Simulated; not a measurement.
**LaCuSeO (P4/nmm): the dielectric response by several routes**

Wanted: ε∞ of LaCuSeO (P4/nmm) from perturbation theory, a sum over states and the RPA step of G0W0, with cost.

Main program and level: unnamed code; linear response on r2SCAN, plane waves, PAW.

Most raw output is cut from this account.

In doubt: one-shot GW on d or f shells is unsure (step 4), so the values of those runs are not to be relied on.

**1. The structure**

The structure is tetragonal, space group P4/nmm (No. 129). Conventional cell: a = 4.067 Å, b = 4.067 Å, c = 8.797 Å, α = 90.00°, β = 90.00°, γ = 90.00°. Nearest to La lie 4 O at 2.38 Å and 4 Se at 3.33 Å. Nearest to Cu lie 4 Se at 2.52 Å. Se has 4 Cu at 2.52 Å and 4 La at 3.33 Å nearest. Nearest to O lie 4 La at 2.38 Å. Farther neighbours and most contacts between anions are not listed.

As a file:

```cif
data_structure
_symmetry_space_group_name_H-M 'P4/nmm:1'
_symmetry_Int_Tables_number 129
_cell_length_a 4.0671
_cell_length_b 4.0671
_cell_length_c 8.7975
_cell_angle_alpha 90.000
_cell_angle_beta 90.000
_cell_angle_gamma 90.000
_cell_volume 145.52
loop_
_atom_site_label
_atom_site_type_symbol
_atom_site_symmetry_multiplicity
_atom_site_Wyckoff_symbol
_atom_site_fract_x
_atom_site_fract_y
_atom_site_fract_z
_atom_site_occupancy
La1 La 2 c 0.50000 0.00000 0.13980 1
Cu1 Cu 2 b 0.50000 0.50000 0.50000 1
Se1 Se 2 c 0.50000 0.00000 0.66980 1
O1 O 2 a 0.50000 0.50000 0.00000 1
```

The cell and positions come from the Crystallography Open Database and are kept as given unless a step says otherwise. Spin-orbit coupling is left out unless a step names it.

**2. Response to a homogeneous field**

The response to a uniform field gives ε∞, a yardstick for the screening that GW builds on its mesh.

This step: dielectric response by perturbation theory, r2SCAN, plane waves, PAW; PAW set soft_1.

Contents of input.yaml:

```yaml
crystal:
  lattice:
    - [4.06712, 0.0, 0.0]
    - [0.0, 4.06712, 0.0]
    - [0.0, 0.0, 8.7975]
  atoms:
    - { symbol: La, position: [0.5, 0.0, 0.1398] }
    - { symbol: La, position: [0.0, 0.5, 0.8602] }
    - { symbol: Cu, position: [0.5, 0.5, 0.5] }
    - { symbol: Cu, position: [0.0, 0.0, 0.5] }
    - { symbol: Se, position: [0.5, 0.0, 0.6698] }
    - { symbol: Se, position: [0.0, 0.5, 0.3302] }
    - { symbol: O, position: [0.5, 0.5, 0.0] }
    - { symbol: O, position: [0.0, 0.0, 0.0] }
kpoints:
  mp_grid: { grid: [6, 6, 4] }
hamiltonian:
  xc: r2scan
  pseudopotentials: { kind: paw, paw: { folder: soft_1 } }
scf:
  occupations: { method: fixed }
dielectric: {}
```

Command:

```bash
dft run input.yaml --threads 2 --pin off --max-ram 92160MiB --backend cuda --events-out ev --progress --plain --runs-dir out --devices 1 --max-vram 13GiB
```

Run time: 2.1 min. Hardware: 1 × NVIDIA H100 80GB HBM3 (shared by 6 runs) with 2 threads of AMD EPYC 7R13 (Zen 3), shared host; peak memory 3.8 GiB.

Numbers from this step:

| Property | Result |
| --- | --- |
| stated error of ε∞ | 0.037 |

One over ε∞ averages 0.14, under the quarter of exact exchange in PBE0, which by this rule of thumb may open the gap too far.

High-frequency dielectric tensor:

```
7.47 0.00 0.00
0.00 7.47 0.00
0.00 0.00 6.43
```

Born effective charge (e), principal values of the symmetric part by kind of site:

| atom | atoms with these values | low | middle | high | mean |
| --- | --- | --- | --- | --- | --- |
| La1 | 2 | 4.63 | 4.63 | 4.86 | 4.71 |
| Cu3 | 2 | 0.48 | 1.05 | 1.05 | 0.86 |
| Se5 | 2 | -2.51 | -2.51 | -1.77 | -2.27 |
| O7 | 2 | -3.57 | -3.16 | -3.16 | -3.30 |

In full for O7:

```
-3.16  0.00  0.00
 0.00 -3.16  0.00
 0.00  0.00 -3.57
```

**3. Independent-particle spectrum**

The independent-particle spectrum shows where the oscillator strength lies, before excitons and local fields.

This step: independent-particle optics on r2SCAN, plane waves, PAW; PAW set soft_1.

Changes to input.yaml since step 2:

```diff
@@ -21,2 +21,4 @@
   occupations: { method: fixed }
-dielectric: {}
+  n_extra_bands: 99
+output:
+  optics: { e_range: [0, 25], de: 0.1, sigma: 0.2 }
```

Run time: 88 s. Hardware: 1 × NVIDIA H100 80GB HBM3 (shared by 6 runs) with 2 threads; peak memory 3.7 GiB.

Numbers from this step:

| Property | Result |
| --- | --- |
| ε∞ without local fields (xx, yy, zz) | 7.621, 7.621, 6.997 |
| electrons in the f-sum (xx, yy, zz) | 53.64, 53.64, 53.68 |
| bands in the explicit sum (the static value is completed to all bands) | 151 |

The sum gives ε∞ = 7.62 and 7.00 without local fields.

The ε₂ has structure finer than the step of the table below, so its rows give means over 1 eV, whole bins alone (the curve runs from 0 to 25 eV). Peaks (eV: height): xx=yy 3.5: 9.46, 6.5: 11.5; zz 3.4: 8.80, 5.9: 13.6.

Independent particles, no local fields, Gaussian width 0.2 eV. The ε₂ by photon energy; means over each step:

| photon energy (eV) | xx=yy | zz |
| --- | --- | --- |
| 1 | 0 | 0 |
| 2 | 0.792 | 0.0498 |
| 3 | 5.33 | 4.56 |
| 4 | 6.90 | 5.68 |
| 5 | 4.05 | 4.20 |
| 6 | 8.46 | 10.6 |
| 7 | 8.74 | 6.45 |
| 8 | 5.69 | 5.41 |
| 9 | 5.34 | 4.01 |
| 10 | 4.55 | 4.08 |
| 11 | 2.60 | 2.76 |
| 12 | 1.40 | 1.70 |
| 13 | 1.01 | 1.19 |
| 14 | 0.747 | 0.896 |
| 15 | 0.668 | 0.778 |
| 16 | 0.706 | 0.785 |
| 17 | 0.821 | 0.877 |
| 18 | 0.866 | 0.962 |
| 19 | 1.31 | 1.87 |
| 20 | 1.43 | 1.68 |
| 21 | 1.53 | 1.55 |
| 22 | 1.68 | 1.56 |
| 23 | 1.42 | 1.57 |
| 24 | 1.11 | 0.862 |

Independent particles, no local fields, Gaussian width 0.2 eV. The loss function by photon energy; read off at these points:

| photon energy (eV) | xx=yy | zz |
| --- | --- | --- |
| 1.50 | 2.3e-6 | 0 |
| 2.00 | 0.00472 | 2.3e-4 |
| 2.50 | 0.0206 | 0.00275 |
| 3.00 | 0.0367 | 0.0238 |
| 3.50 | 0.0581 | 0.0704 |
| 4.00 | 0.105 | 0.107 |
| 4.50 | 0.118 | 0.0910 |
| 5.00 | 0.0731 | 0.0507 |
| 5.50 | 0.0611 | 0.0443 |
| 6.00 | 0.0656 | 0.0778 |
| 6.50 | 0.0805 | 0.128 |
| 7.00 | 0.112 | 0.161 |
| 7.50 | 0.160 | 0.178 |
| 8.00 | 0.185 | 0.186 |
| 8.50 | 0.178 | 0.205 |
| 9.00 | 0.194 | 0.268 |
| 9.50 | 0.184 | 0.211 |
| 10.00 | 0.196 | 0.217 |
| 10.50 | 0.191 | 0.287 |
| 11.00 | 0.226 | 0.316 |
| 11.50 | 0.294 | 0.331 |
| 12.00 | 0.366 | 0.421 |
| 12.50 | 0.566 | 0.620 |
| 13.00 | 0.669 | 0.770 |
| 13.50 | 0.944 | 0.827 |
| 14.00 | 1.26 | 1.17 |
| 14.30 | 1.51 | 1.27 |
| 14.50 | 1.48 | 1.24 |
| 15.00 | 1.31 | 1.02 |
| 15.50 | 1.09 | 0.910 |
| 16.00 | 0.882 | 0.787 |
| 16.50 | 0.816 | 0.647 |
| 17.00 | 0.511 | 0.468 |
| 17.40 | 0.733 | 0.579 |
| 17.50 | 0.701 | 0.557 |
| 18.00 | 0.503 | 0.354 |
| 18.50 | 0.422 | 0.274 |
| 19.00 | 0.476 | 0.412 |
| 19.50 | 0.492 | 0.516 |
| 20.00 | 0.564 | 0.563 |
| 20.50 | 0.552 | 0.436 |
| 21.00 | 0.529 | 0.746 |
| 21.50 | 0.573 | 0.702 |
| 22.00 | 0.532 | 0.537 |
| 22.50 | 0.650 | 0.545 |
| 23.00 | 0.687 | 0.508 |
| 23.50 | 0.735 | 0.936 |
| 24.00 | 0.795 | 1.01 |
| 24.50 | 1.13 | 1.30 |
| 25.00 | 1.28 | 1.51 |

**4. RPA screening from the G0W0 run**

Now the one-shot GW correction: screening in the RPA, then the self-energy of the levels asked for. This step takes PAW set soft_1 files.

This step: G0W0 on r2SCAN, plane waves, PAW; PAW set soft_1.

Changes to input.yaml since step 3:

```diff
@@ -15,3 +15,3 @@
 kpoints:
-  mp_grid: { grid: [6, 6, 4] }
+  mp_grid: { grid: [4, 4, 2] }
 hamiltonian:
@@ -21,4 +21,7 @@
   occupations: { method: fixed }
-  n_extra_bands: 99
-output:
-  optics: { e_range: [0, 25], de: 0.1, sigma: 0.2 }
+gw:
+  n_empty_bands: 934
+  ecut_chi: 200.0
+  qp_bands: [v2, c2]
+  qp_kpoints: band_edges
+  screening: { model: contour_deformation }
```

Run time: 2.9 min. Hardware: 1 × NVIDIA H100 80GB HBM3 (shared by 6 runs) with 2 threads; peak memory 3.9 GiB; 4.9 min of CPU time.

Numbers from this step:

* bands summed: 986
* RPA ε∞ on this mesh (eigenvalues): 5.999, 7.576, 7.576
* plane waves in the screening matrix: 945
* G0W0 gap on the mesh: 2.360 eV
* k of the valence top: 0, 0, 0
* k of the conduction bottom: 0, 0, 0
* starting gap on the mesh: 1.890 eV
* least direct G0W0 gap on the computed points: 2.360 eV

The gap on the mesh goes from 1.89 eV to 2.36 eV, a correction of +0.47 eV, though a band edge has moved to another state.

Mean over the mesh in bins of 0.25 1/Å. Static inverse dielectric function, diagonal against length of q+G:

| length of q+G (Å⁻¹) | static inverse dielectric function, diagonal |
| --- | --- |
| 0.36 | 0.193 |
| 0.50 | 0.207 |
| 0.79 | 0.272 |
| 1.02 | 0.335 |
| 1.24 | 0.392 |
| 1.51 | 0.465 |
| 1.75 | 0.529 |
| 2.00 | 0.593 |
| 2.25 | 0.648 |
| 2.49 | 0.696 |
| 2.75 | 0.740 |
| 3.00 | 0.777 |
| 3.25 | 0.809 |
| 3.51 | 0.839 |
| 3.75 | 0.861 |
| 4.00 | 0.883 |
| 4.25 | 0.901 |
| 4.49 | 0.915 |
| 4.75 | 0.928 |
| 5.01 | 0.939 |
| 5.25 | 0.948 |
| 5.50 | 0.956 |
| 5.75 | 0.963 |
| 6.00 | 0.968 |
| 6.25 | 0.974 |
| 6.51 | 0.978 |
| 6.75 | 0.982 |
| 7.00 | 0.985 |
| 7.18 | 0.987 |

**5. The values together**

Times are wall times on 1 × NVIDIA H100 80GB HBM3 (shared by 6 runs) with 2 threads of AMD EPYC 7R13 (Zen 3), shared host, good to a factor of about two.

| method | mesh | ε∞, low | middle | high | mean | time |
| --- | --- | --- | --- | --- | --- | --- |
| perturbation theory (local fields and xc kernel) | 6×6×4 (response on 256 points) | 6.43 | 7.47 | 7.47 | 7.13 | 2.1 min |
| sum over states (no local fields) | 6×6×4 | 7.00 | 7.62 | 7.62 | 7.41 | 88 s |
| RPA with local fields, on the GW mesh | 4×4×2 | 6.00 | 7.58 | 7.58 | 7.05 | 2.9 min |

**6. What came out**

```yaml
perturbation_theory_local_fields_and_xc_kernel: 6.43, 7.47, 7.47
sum_over_states_no_local_fields: 7.00, 7.62, 7.62
rpa_with_local_fields_on_the_gw_mesh: 6.00, 7.58, 7.58
```

What this shows: Mean Born effective charge: La1 4.71, Cu3 0.86, Se5 -2.27, O7 -3.30 e. The most distinct maxima of the ε₂ (xx=yy) lie at 3.5 and 6.5 eV, the highest at 6.5 eV. Distinct peaks of the loss function (xx=yy) stand at 14.3 and 17.4 eV; the one at 14.3 eV is strongest. The sum without local fields gives 7.41 in the mean against 7.13 by perturbation theory; local fields lower ε∞ and the xc kernel gives part of it back, though the sum also carries the error of its own mesh. The RPA values on the 4×4×2 mesh average 0.99 times those of perturbation theory (means 7.05 and 7.13, which can hide unlike anisotropies). Without the xc kernel RPA should lie a little lower, and the mean does, by little. r2SCAN usually puts the gap too low, which tends to raise ε∞. Ions are clamped, so the lattice part of the static constant is not in these numbers.

[Paths, hosts, dates, memory and timing lines, banners, echoed tables and standing remarks are left out of the program output.]

[Logs are printed without paths, hosts, clocks, repeated set-up lines and the standing remarks that a program may print on its own settings, such as how far it seeks lower states.]

[Runs of the session that timed out or met a known fault of the program may be left out.]

[Cells called generated may have been cut or substituted from an entry of the Crystallography Open Database or the Materials Project.]

[Hosts, paths, dates, database ids (printed as entryN), source tags and the programs' standing remarks are cut or masked in the printed files.]
